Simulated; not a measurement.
# Bi_P in AgP2 (P2_1/c), charge −1, part 2 of 2

Wanted: the geometry of Bi_P at charge −1 in AgP2 (P2_1/c), and the states that it brings. We take a cell of 48 host atoms with 1 P taken out and 1 Bi put in.

Plane-wave PAW DFT, PBEsol and LDA; relaxation and single points of a defect supercell at fixed charge in a uniform background.

So far: Set-up; Relaxing the atoms, PBEsol.

### 3. Single point

Level of this step: plane-wave PAW DFT, PBEsol; single point of a charged defect supercell on the structure relaxed with PBEsol.

This run also reports how far each state near the gap is spread, and the spin density at the nuclei.

Input file qm1_M1.point/input.yaml:

```yaml
crystal:
  checkpoint: "../qm1_M1.relax.run"
  host: checkpoint
total_charge: -1
basis:
  ecutwfc: 420
  xc_grid: 2
hamiltonian:
  xc: pbesol
kpoints:
  mp_grid: { grid: [1, 1, 1] }
magnetization:
  spin_polarized: true
  initial_magnetization: 1
  spin_locking: { lock_magnetization: hard }
scf:
  occupations: { method: fixed }
  max_iter: 100
output:
  forces: true
  eigenvalues: true
  charged_corrections:
    epsilon: [[14.66, 0.0, -0.04], [0.0, 16.75, 0.0], [-0.04, 0.0, 15.66]]
    static_epsilon: [15.1, 17.79, 16.13]
    defect_position: [0.254873, 0.502088, 0.341216]
  eigenstates: { localisation: true }
  populations: true
  efg: {}
checkpoint:
  read: "../qm1_M1.relax.run"
  write: "../qm1_M1.point.run"
  compress: false
  write_wavefunctions: false
  write_every: 100000
```

Command:

```console
$ dft run input.yaml --threads 4 --pin off --max-ram 6594MiB --backend cpu --events-out ev --progress --plain --runs-dir out
```

Numbers of over 12 decimals in the logs are rounded to 6 here.

What it wrote:

```text
[...]
crystal.checkpoint: the structure is that of <dir>, a `relax` run, at its step 12: its result, under pbesol at a charge of -1 e; 48 atoms read, 0 with a starting moment; crystal.structure_sha256 for this input is
Ag, Bi: output.efg is read without spin–orbit coupling, which moves field gradients at and beside such atoms by some per cent and up to a factor of two; PAW files take it under magnetization.noncollinear and magnetization.spin_orbit
[...]
Crystal: 48 atoms, lattice volume = 876.677 Å³
Basis set: ecut = 420 eV, 17181 PW (Γ), exchange–correlation on 180×128×180 points (8 copies of the dense FFT grid, shifted against one another)
Bands: 286, of which v1, the nominal top of the filled ones, is band 238 counted from 1 (237 counted from 0)
Symmetry: 1 space group operations
[...]
k-points: 1
[...]
Starting moments: Σ|m| = 1 μB on 48 of 48 sites; this step starts from the density that it was given
[...]
SCF iter   1: F=—  HF=-155528.928351 eV  |F-HF|=—  |Δ(HF+E_count)|=         —  Δρ=5.90e-7 (↑5.82e-7 ↓5.90e-7)  dr2=1.74e-8  dr2_m=1.46e-11  M=1.000 μB ∫|m|=1.108 μB  β_m=0.30  ethr=1.16e-11  ⟨swp⟩=3.0  Hψ=1424  notcnv=0
[...]
SCF iter   2: F=-155528.928351 eV  HF=-155528.928351 eV  |F-HF|=1.28e-9  |Δ(HF+E_count)|=  4.07e-10  Δρ=3.96e-7 (↑3.89e-7 ↓3.96e-7)  dr2=9.43e-9  dr2_m=7.90e-12  M=1.000 μB ∫|m|=1.108 μB  ethr=3.66e-12  ⟨swp⟩=2.0  Hψ=1055  notcnv=0
SCF 1 converged in 2 iterations: F = -155528.928351 eV  dr2 = 9.43e-9
[...]
SCF converged after 2 iterations
Magnetization: 1.0000 μB (238.0000 up, 237.0000 down)
Absolute magnetization: 1.1204 μB (∫|ρ↑−ρ↓|, with the PAW one-centre terms)
[...]
Per-site moments (μB) at R_I (Å): [(0.00883288, 1.015911), (0.00445271, 1.009502), (0.00392643, 1.005662), [... 45 left out ...]
Free energy (F): -155528.928351 eV
[...]
Internal energy: -155528.928351 eV  (E = F + TS)
E sigma→0 (E₀):  -155528.928351 eV
Fermi energy:    11.585869 (↑ 11.585869, ↓ 10.600399) eV
[...]
--- Forces (eV/Å), atoms counted from 1 ---
  atom   1  Ag    -0.00066433    -0.00425436    -0.00200863
  atom   2  Ag    -0.00011250     0.00200869     0.00140275
  [... 2 atoms left out ...]
  atom   5  Ag     0.00302153    -0.00060222    -0.00166143
  [... 10 atoms left out ...]
  atom  16  Ag    -0.00113612     0.00148726     0.00067089
  [... 4 atoms left out ...]
  atom  21  P     -0.00711519     0.00057927     0.00076946
  [... 5 atoms left out ...]
  atom  27  P      0.00079497     0.00113111    -0.00447743
  [... 2 atoms left out ...]
  atom  30  Bi     0.00504081    -0.00191789    -0.00445623
  [... 3 atoms left out ...]
  atom  34  P     -0.00310059     0.00167152    -0.00242312
  [... 2 atoms left out ...]
  atom  37  P     -0.00528604    -0.00501514    -0.00122384
  [... 3 atoms left out ...]
  atom  41  P      0.01113628     0.00594928    -0.00186934
  [... 4 atoms left out ...]
  atom  46  P     -0.00045821     0.00693768    -0.00537852
  [... 2 atoms left out ...]
  max |Σ_I F_I| component: 4.00e-6 eV/Å
--- PAW observables at the nuclei: V_zz in 10²¹ V/m², potentials from the cell's mean, atoms counted from 1 ---
  atom   1  Ag V_zz =    +5.712892   η = 0.8754   by run symmetry: allowed
            electrostatic potential = -7476.270928 V   contact ρ = 946998.101360 e/Å³   contact ρ_s (e/Å³): all electrons +0.177177, valence +0.197042
  [... 6 lines on atoms farther from the defect left out ...]
  atom   5  Ag V_zz =    -4.724952   η = 0.9591   by run symmetry: allowed
[...]
atom  16  Ag V_zz =    -9.479224   η = 0.4459   by run symmetry: allowed
[...]
atom  21  P  V_zz =    -6.114844   η = 0.8797   by run symmetry: allowed
[...]
atom  27  P  V_zz =    -6.445729   η = 0.4195   by run symmetry: allowed
[...]
atom  30  Bi V_zz =   -28.498399   η = 0.5980   by run symmetry: allowed
[...]
atom  34  P  V_zz =    +7.542388   η = 0.5173   by run symmetry: allowed
[...]
atom  37  P  V_zz =    +6.720732   η = 0.8390   by run symmetry: allowed
[...]
atom  41  P  V_zz =    +7.717109   η = 0.9859   by run symmetry: allowed
[...]
atom  46  P  V_zz =    -7.730390   η = 0.8378   by run symmetry: allowed
[...]
--- Charged-cell corrections in eV (Makov–Payne, q = -1.000 e, ε = [[14.660, 0.000, -0.040], [0.000, 16.750, 0.000], [-0.040, 0.000, 15.660]] of the electrons, [15.100, 17.790, 16.130] with the ions) ---
[...]
F Makov-Payne    = n/a  (the rows are of the electrons' constant alone; dft place-levels tells what screens the charge)
[...]
--- Band table (eV) ---
[...]
--- Löwdin populations: 48 sites ---
  site symbol       q [e]    m [muB]
     0     Ag     18.4700     0.0114
     1     Ag     18.4565     0.0061
  [... 2 atoms left out ...]
     4     Ag     18.4588     0.0066
  [... 10 atoms left out ...]
    15     Ag     18.5293     0.0281
  [... 4 atoms left out ...]
    20      P      5.0912     0.0307
  [... 5 atoms left out ...]
    26      P      4.9461     0.0208
  [... 2 atoms left out ...]
    29     Bi     14.7371     0.0423
  [... 3 atoms left out ...]
    33      P      5.4272     0.0378
  [... 2 atoms left out ...]
    36      P      5.4375     0.0117
  [... 3 atoms left out ...]
    40      P      5.3015     0.0192
  [... 4 atoms left out ...]
    45      P      5.3031     0.0095
  [... 2 atoms left out ...]
  spilling = 0.010695 (of n_electrons = 475.000000)
```

Elapsed: 8.9 s, on 4 threads of AMD EPYC 9R45, shared host; peak memory 1.9 GiB; 31 s of CPU time.

From eigenstates.tsv, first k-point; energies on the run's zero. The participation number counts the atoms that a state is spread over, of 48; bands count from 0.

```csv
spin,band,energy (eV),occupation,participation,largest share on,share
down,231,9.948,1.00,32.4,P35,0.08
down,232,10.017,1.00,30.1,P39,0.07
down,233,10.103,1.00,35.4,P47,0.06
down,234,10.353,1.00,40.1,P18,0.05
down,235,10.488,1.00,39.4,P48,0.05
down,236,10.600,1.00,43.2,P21,0.04
down,237,11.660,0.00,44.3,P20,0.03
down,238,11.822,0.00,34.3,Bi30,0.06
down,239,11.904,0.00,41.1,P26,0.05
down,240,11.919,0.00,40.7,P27,0.04
down,241,11.985,0.00,41.3,P17,0.04
up,232,9.996,1.00,30.3,P39,0.07
up,233,10.082,1.00,35.4,P47,0.06
up,234,10.332,1.00,40.2,P18,0.05
up,235,10.468,1.00,39.3,P48,0.05
up,236,10.585,1.00,43.3,P21,0.04
up,237,11.586,1.00,43.3,P20,0.04
up,238,11.795,0.00,35.1,Bi30,0.06
up,239,11.877,0.00,40.8,P26,0.05
up,240,11.889,0.00,40.3,P27,0.04
up,241,11.960,0.00,41.1,P17,0.04
up,242,12.011,0.00,33.0,P25,0.06
```

Under PBEsol at the zone centre alone, the highest filled state is spin up, spread over 43 of 48 atoms, and the lowest empty one, 0.07 eV above it, is spin down, spread over 44 of 48 atoms.

Valence electrons by atom (Löwdin), nearest atoms first, with the excess over far atoms of the same element, which can also hold differences between inequivalent host sites (the log counts sites from 0):

```csv
atom,distance from the centre (Å),electrons,excess
Bi30,0.41,14.737,-
P37,2.36,5.438,0.303
P21,2.44,5.091,-0.043
P34,2.50,5.427,0.293
Ag16,3.25,18.529,0.067
P46,3.44,5.303,0.169
P27,3.48,4.946,-0.188
Ag1,3.49,18.470,0.007
```

The atoms' spheres hold 0.41 of the 1 μB, none over 0.03 μB.

Contact couplings A = (2/3) μ0 ge μB gN μN ρs / (2S h), for each element's most abundant magnetic isotope:

```csv
atom,isotope,distance from the centre (Å),contact spin density (e/Å³),A (MHz)
P48,31P,4.36,1.26,339.5
P45,31P,6.08,1.11,297.5
P38,31P,5.20,1.00,268.4
P34,31P,2.50,0.957,256.9
P35,31P,6.04,0.690,185.2
P41,31P,3.52,0.633,170.0
P42,31P,3.84,0.602,161.4
P39,31P,4.64,0.555,149.0
P40,31P,6.67,0.540,144.9
P22,31P,4.75,0.533,142.9
```

### 4. Single point, LDA

LDA on the same structure is run to see how far the result rests on the functional, though not on the errors that semilocal functionals share. This run also reports how far each state near the gap is spread, and the spin density at the nuclei.

qm1_M1.lda/input.yaml, as its differences from qm1_M1.point/input.yaml of step 3:

```diff
@@ -8,3 +8,3 @@
 hamiltonian:
-  xc: pbesol
+  xc: lda
 kpoints:
@@ -16,3 +16,3 @@
 scf:
-  occupations: { method: fixed }
+  occupations: { method: fermi_dirac, width: 0.01 }
   max_iter: 100
@@ -29,4 +29,3 @@
 checkpoint:
-  read: "../qm1_M1.relax.run"
-  write: "../qm1_M1.point.run"
+  write: "../qm1_M1.lda.run"
   compress: false
```

What it wrote:

```text
[...]
Crystal: 48 atoms, lattice volume = 876.677 Å³
Basis set: ecut = 420 eV, 17181 PW (Γ), exchange–correlation on 180×128×180 points (8 copies of the dense FFT grid, shifted against one another)
Bands: 286, of which v1, the nominal top of the filled ones, is band 238 counted from 1 (237 counted from 0)
Symmetry: 1 space group operations
[...]
k-points: 1
[...]
Starting moments: Σ|m| = 1 μB on 48 of 48 sites
[...]
SCF iter   1: F=—  HF=-153928.515442 eV  |F-HF|=—  |Δ(HF+E_count)|=         —  Δρ=4.18e-2 (↑4.18e-2 ↓4.12e-2)  dr2=8.10e1  dr2_m=6.65e-3  M=1.000 μB ∫|m|=1.007 μB  β_m=0.30  ethr=3.10e-3  ⟨swp⟩=8.0  Hψ=2532  notcnv=0  defer=12
[...]
atom  46  P  V_zz =    -7.791618   η = 0.8351   by run symmetry: allowed
[...]
--- Band table (eV) ---
[...]
--- Löwdin populations: 48 sites ---
  site symbol       q [e]    m [muB]
     0     Ag     18.4786     0.0118
     1     Ag     18.4644     0.0059
[...]
4     Ag     18.4670     0.0069
[...]
15     Ag     18.5384     0.0286
[...]
20      P      5.0851     0.0295
[...]
26      P      4.9447     0.0215
[...]
29     Bi     14.7515     0.0408
[...]
33      P      5.4183     0.0392
  [... 2 atoms left out ...]
    36      P      5.4284     0.0124
  [... 3 atoms left out ...]
    40      P      5.2960     0.0198
  [... 4 atoms left out ...]
    45      P      5.2973     0.0095
  [... 2 atoms left out ...]
  spilling = 0.010646 (of n_electrons = 475.000000)
[key lines of the parts left out:]
SCF converged after 11 iterations
Magnetization: 1.0000 μB (238.0000 up, 237.0000 down)
Free energy (F): -153911.004121 eV
Fermi energy:    11.454413 (↑ 11.526651, ↓ 10.957243) eV
```

Run time: 13 s. Hardware: 4 threads; peak memory 1.8 GiB.

Reading the cycles: dr2 is the Hartree energy of the density residual (eV), the measure of convergence; HF is the Harris–Foulkes estimate of the energy, which meets the free energy F at convergence.

Under LDA at the zone centre alone the largest force component on this structure is 0.09 eV/Å.

Under LDA at the zone centre alone, the highest filled state is spin up, spread over 43 of 48 atoms, and the lowest empty one, 0.05 eV above it, is spin down, spread over 44 of 48 atoms.

The atoms' spheres hold 0.43 of the 1 μB, none over 0.03 μB.

Isotropic hyperfine couplings from the contact spin densities (Fermi contact term with core polarisation, no dipolar part), the largest:

```csv
atom,isotope,distance from the centre (Å),contact spin density (e/Å³),A (MHz)
P48,31P,4.36,1.32,353.2
P45,31P,6.08,1.16,311.3
P38,31P,5.20,1.02,273.8
P34,31P,2.50,1.000,268.3
P35,31P,6.04,0.728,195.4
```

### 5. Summary of results

```json
{
  "charge": "−1",
  "total moment": "1.00 μB, locked in the input",
  "energy gained in the first finished relaxation of this state as set up": "5.29 eV, from the randomly displaced start",
  "largest displacement from the ideal sites (PBEsol)": "0.81 Å",
  "neighbours of Bi30 (PBEsol)": "P 2.60, P 2.60, P 2.64, Ag 2.88, P 3.38, Ag 3.45, P 3.45, Ag 3.49 Å",
  "move of Bi30 off its site": "0.41 Å",
  "highest filled state at the first k-point (PBEsol, zone centre alone)": "spin up, spread over 43 of 48 atoms",
  "lowest empty state at the first k-point (PBEsol, zone centre alone)": "0.07 eV above it, spin down, spread over 44 of 48 atoms",
  "highest filled state at the first k-point (LDA, zone centre alone)": "spin up, spread over 43 of 48 atoms",
  "lowest empty state at the first k-point (LDA, zone centre alone)": "0.05 eV above it, spin down, spread over 44 of 48 atoms"
}
```

**Reading.** At charge −1 the cell relaxes by 5.29 eV from its start (a figure that depends in part on that start) in its first finished relaxation; after the last one (PBEsol) atoms stand up to 0.81 Å from the ideal sites; at the first k-point (PBEsol, zone centre alone) the highest filled state is spread over 43 of 48 atoms and the lowest empty one lies 0.07 eV above it. The energy fell by 5.288 eV from the randomly displaced start; against the sites as typed, Ag16 ends farthest off, by 0.81 Å, once the mean shift is taken out. Under PBEsol the spin or a carrier reads as spread out; as far as it is, those hyperfine couplings shrink as the cell grows and aren't those of a centre alone. Under LDA the spin or a carrier reads as spread out; as far as it is, those hyperfine couplings shrink as the cell grows and aren't those of a centre alone. Keep in mind (PBEsol results): sampling at the zone centre alone can move energies of charged and open-shell states by tenths of an eV or more in cells of this size; PBEsol makes the gap too small and tends to spread out bound carriers; spin–orbit coupling, which can matter with heavy atoms, is left out.

[Logs are printed without paths, hosts, clocks, repeated set-up lines and the standing remarks that a program may print on its own settings, such as how far it seeks lower states.]

[Hosts, paths, dates, database ids (printed as entryN), source tags and the programs' standing remarks are cut or masked in the printed files.]

[A defect's name tells the site on which it was built; relaxed atoms can leave that site.]

[For some hosts the program warned that the k-mesh of the response run may be too coarse for force constants and the static dielectric constant; such warnings are not shown here.]
